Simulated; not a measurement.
# NaNbO3 (Lueshite): the gap up the ladder of methods

Wanted: a ladder of band gaps for NaNbO3 (Lueshite), from density functionals to G0W0.

Program: an electronic-structure code. Level of theory: density functionals, hybrids and G0W0, plane waves, PAW. Results are calculated unless marked as measured.

Most raw output is cut from this account.

The database entry behind the starting cell is an old determination (1925), so it need not match the best structure at ambient conditions.

In doubt: masses and optical values from hybrid runs of this build are listed as unsure (steps 8, 9), which bears on the screening that GW takes from such a start.

## Step 1: The starting structure

The structure is cubic, space group Pm-3m (No. 221). Conventional cell: a = 3.906 Å, b = 3.906 Å, c = 3.906 Å, α = 90.00°, β = 90.00°, γ = 90.00°. Nearest to Na lie 12 O at 2.76 Å. Nearest to Nb lie 6 O at 1.95 Å. Nearest to O lie 2 Nb at 1.95 Å and 4 Na at 2.76 Å. Farther neighbours and most contacts between anions are not listed.

The cell and positions come from the Crystallography Open Database and are kept as given unless a step says otherwise. The default PAW set here is soft_1. Its files were made with PBE; for other functionals the partial waves and projectors stay those of PBE.

## Step 2: LDA on the 6×6×6 mesh

Levels along a band path and on the mesh show where this functional puts the band edges.

This step: DFT, LDA, plane waves, PAW.

input.yaml reads:

```yaml
crystal:
  lattice:
    - [3.906, 0.0, 0.0]
    - [0.0, 3.906, 0.0]
    - [0.0, 0.0, 3.906]
  atoms:
    - { symbol: Na, position: [0.0, 0.0, 0.0] }
    - { symbol: Nb, position: [0.5, 0.5, 0.5] }
    - { symbol: O, position: [0.5, 0.5, 0.0] }
    - { symbol: O, position: [0.0, 0.5, 0.5] }
    - { symbol: O, position: [0.5, 0.0, 0.5] }
kpoints:
  mp_grid: { grid: [6, 6, 6] }
  band_path:
    path:
      - [[0.0, 0.0, 0.0], [0.0, 0.5, 0.0], [0.5, 0.5, 0.0], [0.0, 0.0, 0.0], [0.5, 0.5, 0.5], [0.0, 0.5, 0.0]]
      - [[0.5, 0.5, 0.5], [0.5, 0.5, 0.0]]
    npoints: 10
hamiltonian:
  xc: lda
  pseudopotentials: { kind: paw, paw: { folder: "./paw" } }
scf:
  occupations: { method: fermi_dirac, width: 0.02 }
  n_extra_bands: 5
output:
  eigenvalues: true
  write_density: true
  write_potential: true
  elf: true
  volumetric_format: npy
```

Command:

```bash
> dft run input.yaml --threads 3 --pin off --max-ram 92160MiB --backend cuda --events-out ev --progress --plain --runs-dir out --devices 1 --max-vram 13GiB
```

Wall time 17 s (1 × NVIDIA H100 80GB HBM3 (shared by 6 runs) with 3 threads of AMD EPYC 7R13 (Zen 3), shared host); peak memory 0.93 GiB; 3 s of CPU time.

Numbers from this step:

| Quantity | Value |
| --- | --- |
| filled bands | 20 |
| gap | 1.678 eV |
| valence top at | R |
| conduction bottom at | Γ |
| least direct gap | 2.426 eV |

Over mesh and path the gap is 1.678 eV, from k = (0.500, 0.500, 0.500) to k = Γ. The least direct gap found is 2.426 eV, at k = Γ. The program's warnings for this run: pseudo functional mismatch.

## Step 3: LDA+SOC on the 6×6×6 mesh

This run has two-component orbitals with spin-orbit coupling.

This step: DFT, LDA with spin-orbit coupling, plane waves, PAW.

input.yaml reads:

```yaml
crystal:
  lattice:
    - [3.906, 0.0, 0.0]
    - [0.0, 3.906, 0.0]
    - [0.0, 0.0, 3.906]
  atoms:
    - { symbol: Na, position: [0.0, 0.0, 0.0] }
    - { symbol: Nb, position: [0.5, 0.5, 0.5] }
    - { symbol: O, position: [0.5, 0.5, 0.0] }
    - { symbol: O, position: [0.0, 0.5, 0.5] }
    - { symbol: O, position: [0.5, 0.0, 0.5] }
kpoints:
  mp_grid: { grid: [6, 6, 6] }
  band_path:
    path: [[0.0, 0.0, 0.0], [0.0, 0.5, 0.0], [0.5, 0.5, 0.0], [0.5, 0.5, 0.5]]
    npoints: 1
hamiltonian:
  xc: lda
  pseudopotentials: { kind: paw_fr, paw: { folder: "./paw" } }
scf:
  occupations: { method: fixed }
  n_extra_bands: 10
magnetization:
  noncollinear: true
  spin_orbit: true
output:
  eigenvalues: true
```

Wall time 10 s (1 × NVIDIA H100 80GB HBM3 (shared by 6 runs) with 3 threads); peak memory 0.9 GiB.

This step gave:

```
gap                  : 1.635 eV
valence top at       : R
conduction bottom at : Γ
least direct gap     : 2.346 eV
```

Over mesh and listed points the gap is 1.635 eV, from k = (0.500, 0.500, 0.500) to k = Γ. The least direct gap found is 2.346 eV, at k = Γ. LDA+SOC against LDA: 1.635 − 1.678 = −0.043 eV, with the same mesh, set of files (read in its fully relativistic form for the spin-orbit run) and cutoff, and both edges at the same k points. The spin-orbit run sees mesh and listed points alone, so its gap is an upper bound: the coupling can move an edge off these points, and the change over the zone, its sign included where it is small, is not known. The program's warnings for this run: pseudo functional mismatch.

## Step 4: r2SCAN on the 6×6×6 mesh

r2SCAN is a meta-GGA: it depends on the kinetic-energy density as well as on the density and its gradient.

This step: DFT, r2SCAN, plane waves, PAW.

input.yaml, the sections that differ from step 3:

```yaml
hamiltonian:
  xc: r2scan
  pseudopotentials: { kind: paw, paw: { folder: "./paw" } }
scf:
  occupations: { method: fixed }
  n_extra_bands: 5
# crystal, kpoints, output: as in step 3
# magnetization: removed
```

Run time: 13 s. Hardware: 1 × NVIDIA H100 80GB HBM3 (shared by 6 runs) with 3 threads; peak memory 0.93 GiB.

This step gave:

* gap: 2.174 eV
* valence top at: R
* conduction bottom at: Γ
* least direct gap: 2.950 eV

Over mesh and listed points the gap is 2.174 eV, from k = (0.500, 0.500, 0.500) to k = Γ. The least direct gap found is 2.950 eV, at k = Γ. r2SCAN against LDA: 2.174 − 1.678 = +0.496 eV. The runs also differ in plane-wave cutoff (420 eV and 500 eV), so how much of this comes from the functional alone is not known.

## Step 5: HSE06 on the 4×4×4 mesh

HSE06 mixes in a quarter of exact exchange at short range.

This step: DFT, HSE06, plane waves, PAW.

Changes to input.yaml since step 4:

```diff
@@ -12,3 +12,3 @@
 kpoints:
-  mp_grid: { grid: [6, 6, 6] }
+  mp_grid: { grid: [4, 4, 4] }
   band_path:
@@ -17,3 +17,3 @@
 hamiltonian:
-  xc: r2scan
+  xc: hse06
   pseudopotentials: { kind: paw, paw: { folder: "./paw" } }
```

Run time: 25 s. Hardware: 1 × NVIDIA H100 80GB HBM3 (shared by 6 runs) with 3 threads; peak memory 1.1 GiB.

This step gave:

```yaml
gap: 3.056 eV
valence_top_at: R
conduction_bottom_at: Γ
least_direct_gap: 3.895 eV
exact_exchange_fraction: 0.25
```

Over mesh and listed points the gap is 3.056 eV, from k = (0.500, 0.500, 0.500) to k = Γ. The least direct gap found is 3.895 eV, at k = Γ. HSE06 against LDA: 3.056 − 1.678 = +1.378 eV. The runs also differ in mesh (6×6×6 and 4×4×4), so how much of this comes from the functional alone is not known.

## Step 6: PBE0 on the 4×4×4 mesh

PBE0 mixes in a quarter of exact exchange at all distances.

This step: DFT, PBE0, plane waves, PAW.

Changes to input.yaml since step 5:

```diff
@@ -17,3 +17,3 @@
 hamiltonian:
-  xc: hse06
+  xc: pbe0
   pseudopotentials: { kind: paw, paw: { folder: "./paw" } }
```

The job ended after 17 s (1 × NVIDIA H100 80GB HBM3 (shared by 6 runs) with 3 threads; peak memory 1.1 GiB).

This step gave:

| Quantity | Value |
| --- | --- |
| gap | 3.804 eV |
| valence top at | R |
| conduction bottom at | Γ |
| least direct gap | 4.628 eV |
| exact-exchange fraction | 0.25 |

Over mesh and listed points the gap is 3.804 eV, from k = (0.500, 0.500, 0.500) to k = Γ. The least direct gap found is 4.628 eV, at k = Γ. PBE0 against HSE06: 3.804 − 3.056 = +0.748 eV, with the same mesh, files and cutoff, and both edges at the same k points.

## Step 7: G0W0@LDA, 4×4×4 mesh, 472 empty bands, screening to 230 eV

G0W0 replaces the xc potential by a self-energy built once from the orbitals of the start. Levels are corrected in the window of bands that the input names, at points of the mesh.

This step: G0W0 on LDA, plane waves, PAW.

Changes to input.yaml since step 6:

```diff
@@ -13,7 +13,4 @@
   mp_grid: { grid: [4, 4, 4] }
-  band_path:
-    path: [[0.0, 0.0, 0.0], [0.0, 0.5, 0.0], [0.5, 0.5, 0.0], [0.5, 0.5, 0.5]]
-    npoints: 1
 hamiltonian:
-  xc: pbe0
+  xc: lda
   pseudopotentials: { kind: paw, paw: { folder: "./paw" } }
@@ -21,4 +18,7 @@
   occupations: { method: fixed }
-  n_extra_bands: 5
-output:
-  eigenvalues: true
+gw:
+  n_empty_bands: 472
+  ecut_chi: 230.0
+  qp_bands: [v2, c2]
+  qp_kpoints: band_edges
+  screening: { model: contour_deformation }
```

It took 26 s on 1 × NVIDIA H100 80GB HBM3 (shared by 6 runs) with 3 threads; peak memory 1.5 GiB; 12 s of CPU time.

Numbers from this step:

- bands summed: 492
- RPA ε∞ on this mesh (eigenvalues): 6.772, 6.772, 6.772
- plane waves in the screening matrix: 461
- G0W0 gap over the corrected points: 3.034 eV
- k of the valence top: -0.5, -0.5, -0.5
- k of the conduction bottom: 0, 0, 0
- starting gap on the mesh: 1.656 eV
- Z at the valence top: 0.7092
- Z at the conduction bottom: 0.7716
- least direct G0W0 gap over the corrected points: 3.839 eV

Over 7 of 10 irreducible mesh points the G0W0 gap is 3.034 eV, from k = (-0.500, -0.500, -0.500) to k = Γ. The LDA gap of this run on the mesh is 1.656 eV. The two states that bound the G0W0 gap lie that far apart at the start, so the correction of the gap is 3.034 − 1.656 = +1.378 eV. The program's warnings for this run: pseudo functional mismatch.

## Step 8: G0W0@HSE06, 4×4×4 mesh, 472 empty bands, screening to 230 eV

This step: G0W0 on HSE06, plane waves, PAW.

Changes to input.yaml since step 7:

```diff
@@ -14,3 +14,3 @@
 hamiltonian:
-  xc: lda
+  xc: hse06
   pseudopotentials: { kind: paw, paw: { folder: "./paw" } }
```

Elapsed: 46 s, on 1 × NVIDIA H100 80GB HBM3 (shared by 6 runs) with 3 threads; peak memory 1.7 GiB; 28 s of CPU time.

Numbers from this step:

| Item | Value |
| --- | --- |
| bands summed | 492 |
| RPA ε∞ on this mesh (eigenvalues) | 4.491, 4.491, 4.491 |
| plane waves in the screening matrix | 461 |
| G0W0 gap over the corrected points | 3.424 eV |
| k of the valence top | -0.5, -0.5, -0.5 |
| k of the conduction bottom | 0, 0, 0 |
| starting gap on the mesh | 3.056 eV |
| Z at the valence top | 0.7552 |
| Z at the conduction bottom | 0.8077 |
| least direct G0W0 gap over the corrected points | 4.308 eV |

Over 7 of 10 irreducible mesh points the G0W0 gap is 3.424 eV, from k = (-0.500, -0.500, -0.500) to k = Γ. The HSE06 gap of this run on the mesh is 3.056 eV. The two states that bound the G0W0 gap lie that far apart at the start, so the correction of the gap is 3.424 − 3.056 = +0.368 eV. G0W0@HSE06 against G0W0@LDA with 492 bands: 3.424 − 3.034 = +0.390 eV, with the same mesh, files and cutoffs, and both edges at the same k points.

## Step 9: G0W0@PBE0, 4×4×4 mesh, 472 empty bands, screening to 230 eV

This step: G0W0 on PBE0, plane waves, PAW.

Changes to input.yaml since step 8:

```diff
@@ -14,3 +14,3 @@
 hamiltonian:
-  xc: hse06
+  xc: pbe0
   pseudopotentials: { kind: paw, paw: { folder: "./paw" } }
```

The job ended after 41 s (1 × NVIDIA H100 80GB HBM3 (shared by 6 runs) with 3 threads; peak memory 1.7 GiB).

Numbers from this step:

```
bands summed                                    : 492
RPA ε∞ on this mesh (eigenvalues)               : 4.128, 4.128, 4.128
plane waves in the screening matrix             : 461
G0W0 gap over the corrected points              : 3.667 eV
k of the valence top                            : -0.5, -0.5, -0.5
k of the conduction bottom                      : 0, 0, 0
starting gap on the mesh                        : 3.804 eV
Z at the valence top                            : 0.7698
Z at the conduction bottom                      : 0.8197
least direct G0W0 gap over the corrected points : 4.552 eV
```

Over 7 of 10 irreducible mesh points the G0W0 gap is 3.667 eV, from k = (-0.500, -0.500, -0.500) to k = Γ. The PBE0 gap of this run on the mesh is 3.804 eV. The two states that bound the G0W0 gap lie that far apart at the start, so the correction of the gap is 3.667 − 3.804 = −0.137 eV. G0W0@PBE0 against G0W0@HSE06 with 492 bands: 3.667 − 3.424 = +0.243 eV, with the same mesh, files and cutoffs, and both edges at the same k points. The program's warnings for this run: coarse exchange mesh.

## Step 10: Gap and time by level

Each gap is the least one over the points named; times are wall times on shared hosts, not benchmarks. A G0W0 time includes the run's own self-consistent start. Runs with listed points see these and the mesh alone, so an edge that moves elsewhere is missed. Rows marked * are further runs, not shown as steps, whose inputs differ from the G0W0 step on the same start in the columns given; solver thresholds can differ too. Symmetry makes (0.500, 0.500, 0.500) and (-0.500, -0.500, -0.500) one point.

| level | mesh | files, cutoff | bands summed, screening | points | gap (eV) | valence top | conduction bottom | least direct gap (eV) | time |
| --- | --- | --- | --- | --- | --- | --- | --- | --- | --- |
| LDA | 6×6×6 | soft_1 PAW, 420 eV | - | mesh and path | 1.678 | (0.500, 0.500, 0.500) | Γ | 2.426 | 17 s |
| LDA+SOC | 6×6×6 | soft_1 PAW, 420 eV | - | mesh and listed points | 1.635 | (0.500, 0.500, 0.500) | Γ | 2.346 | 10 s |
| r2SCAN | 6×6×6 | soft_1 PAW, 500 eV | - | mesh and listed points | 2.174 | (0.500, 0.500, 0.500) | Γ | 2.950 | 13 s |
| HSE06 | 4×4×4 | soft_1 PAW, 420 eV | - | mesh and listed points | 3.056 | (0.500, 0.500, 0.500) | Γ | 3.895 | 25 s |
| PBE0 | 4×4×4 | soft_1 PAW, 420 eV | - | mesh and listed points | 3.804 | (0.500, 0.500, 0.500) | Γ | 4.628 | 17 s |
| G0W0@LDA* | 4×4×4 | soft_1 PAW, 420 eV | 97, 69 eV | 7 of 10 irreducible mesh points | 2.966 | (-0.500, -0.500, -0.500) | Γ | 3.705 | 17 s |
| G0W0@LDA* | 4×4×4 | soft_1 PAW, 420 eV | 239, 138 eV | 7 of 10 irreducible mesh points | 2.961 | (-0.500, -0.500, -0.500) | Γ | 3.741 | 17 s |
| G0W0@LDA | 4×4×4 | soft_1 PAW, 420 eV | 492, 230 eV | 7 of 10 irreducible mesh points | 3.034 | (-0.500, -0.500, -0.500) | Γ | 3.839 | 26 s |
| G0W0@HSE06 | 4×4×4 | soft_1 PAW, 420 eV | 492, 230 eV | 7 of 10 irreducible mesh points | 3.424 | (-0.500, -0.500, -0.500) | Γ | 4.308 | 46 s |
| G0W0@PBE0 | 4×4×4 | soft_1 PAW, 420 eV | 492, 230 eV | 7 of 10 irreducible mesh points | 3.667 | (-0.500, -0.500, -0.500) | Γ | 4.552 | 41 s |

## Step 11: Summary of results

| Property | Result |
| --- | --- |
| LDA, over mesh and path | 1.678 eV |
| LDA+SOC, over mesh and listed points | 1.635 eV |
| r2SCAN, over mesh and listed points | 2.174 eV |
| HSE06, over mesh and listed points | 3.056 eV |
| PBE0, over mesh and listed points | 3.804 eV |
| G0W0@LDA (492 bands, 4×4×4), over 7 of 10 irreducible mesh points | 3.034 eV |
| G0W0@HSE06, over 7 of 10 irreducible mesh points | 3.424 eV |
| G0W0@PBE0, over 7 of 10 irreducible mesh points | 3.667 eV |
| known limits | finite bands, screening cutoff and k mesh; no spin-orbit coupling in G0W0 |

What this shows: The rows run from 1.635 eV (LDA+SOC) to 3.804 eV (PBE0). They differ in mesh, plane-wave cutoff, bands and screening cutoff of G0W0 and the points over which the gap was sought as well as in level, so only pairs that share these are like for like. LDA+SOC against LDA: 1.635 − 1.678 = −0.043 eV, with the same mesh, set of files (read in its fully relativistic form for the spin-orbit run) and cutoff, and both edges at the same k points. The spin-orbit run sees mesh and listed points alone, so its gap is an upper bound: the coupling can move an edge off these points, and the change over the zone, its sign included where it is small, is not known. PBE0 against HSE06: 3.804 − 3.056 = +0.748 eV, with the same mesh, files and cutoff, and both edges at the same k points. G0W0@HSE06 against G0W0@LDA with 492 bands: 3.424 − 3.034 = +0.390 eV, with the same mesh, files and cutoffs, and both edges at the same k points. G0W0@PBE0 against G0W0@HSE06 with 492 bands: 3.667 − 3.424 = +0.243 eV, with the same mesh, files and cutoffs, and both edges at the same k points. G0W0@LDA (492 bands, 4×4×4) moves the gap of its own start on the mesh by 3.034 − 1.656 = +1.378 eV, between the same two levels. Both edges that LDA shows over mesh and path lie at k points where levels were corrected. Levels at other points were not corrected, so a lower G0W0 gap elsewhere in the zone is not ruled out. G0W0@HSE06 moves the gap of its own start on the mesh by 3.424 − 3.056 = +0.368 eV, between the same two levels. Both edges that HSE06 shows over mesh and listed points lie at k points where levels were corrected. Levels at other points were not corrected, so a lower G0W0 gap elsewhere in the zone is not ruled out. G0W0@PBE0 moves the gap of its own start on the mesh by 3.667 − 3.804 = −0.137 eV, between the same two levels. Both edges that PBE0 shows over mesh and listed points lie at k points where levels were corrected. Levels at other points were not corrected, so a lower G0W0 gap elsewhere in the zone is not ruled out. What spin-orbit coupling does to the G0W0 levels was not computed, so no sum with the G0W0 gap is formed. For G0W0@LDA: from 97 bands and 69 eV to 492 bands and 230 eV the gap moves by 3.034 − 2.966 = +0.068 eV (rung by rung 2.966, 2.961, 3.034 eV); bands and screening cutoff rise together, so their parts are not told apart. The gap turns back along the series (2.966, 2.961, 3.034 eV), so no line is drawn and the limit is not known. The other G0W0 rows are shown at one basis each (492 bands), so their distance from the limit is not known here. For G0W0@LDA (492 bands, 4×4×4): the program's warnings for this run: pseudo functional mismatch. For G0W0@PBE0: the program's warnings for this run: coarse exchange mesh. For the further run with 97 bands on the 4×4×4 mesh, the program warns: pseudo functional mismatch. For the further run with 239 bands on the 4×4×4 mesh, the program warns: pseudo functional mismatch. The G0W0 runs are scalar-relativistic. This is the ideal cubic cell; tilts or off-centring, which many perovskites show locally, are not in it. No pair of G0W0 runs that differ in the mesh alone is shown (4×4×4 is a supercell whose nearest images lie 16 Å apart), so the error from the mesh is not known here. G0W0@LDA runs of this series with other atomic data on the same mesh, not shown as steps, give 3.096 eV (hard PAW, 930 eV, 719 bands, screening to 299 eV); where bands and cutoffs differ too, the part of the files is not isolated.

[Paths, hosts, dates, memory and timing lines, banners, echoed tables and standing remarks are left out of the program output.]

[Logs are printed without paths, hosts, clocks, repeated set-up lines and the standing remarks that a program may print on its own settings, such as how far it seeks lower states.]

[Runs of the session that timed out or met a known fault of the program may be left out.]

[Cells called generated may have been cut or substituted from an entry of the Crystallography Open Database or the Materials Project.]

[Hosts, paths, dates, database ids (printed as entryN), source tags and the programs' standing remarks are cut or masked in the printed files.]

[Where an RPA ε∞ is given, it is that of the G0W0 mesh and is not shown converged in it. Names of k-points follow the symmetry that the program found, which can be lower than the space group named. Band edges on a path are those of the sampled points; other points can move an edge, and change direct to indirect where valleys lie close.]

[Hybrid gaps are those of their k-mesh and are not shown converged in it.]
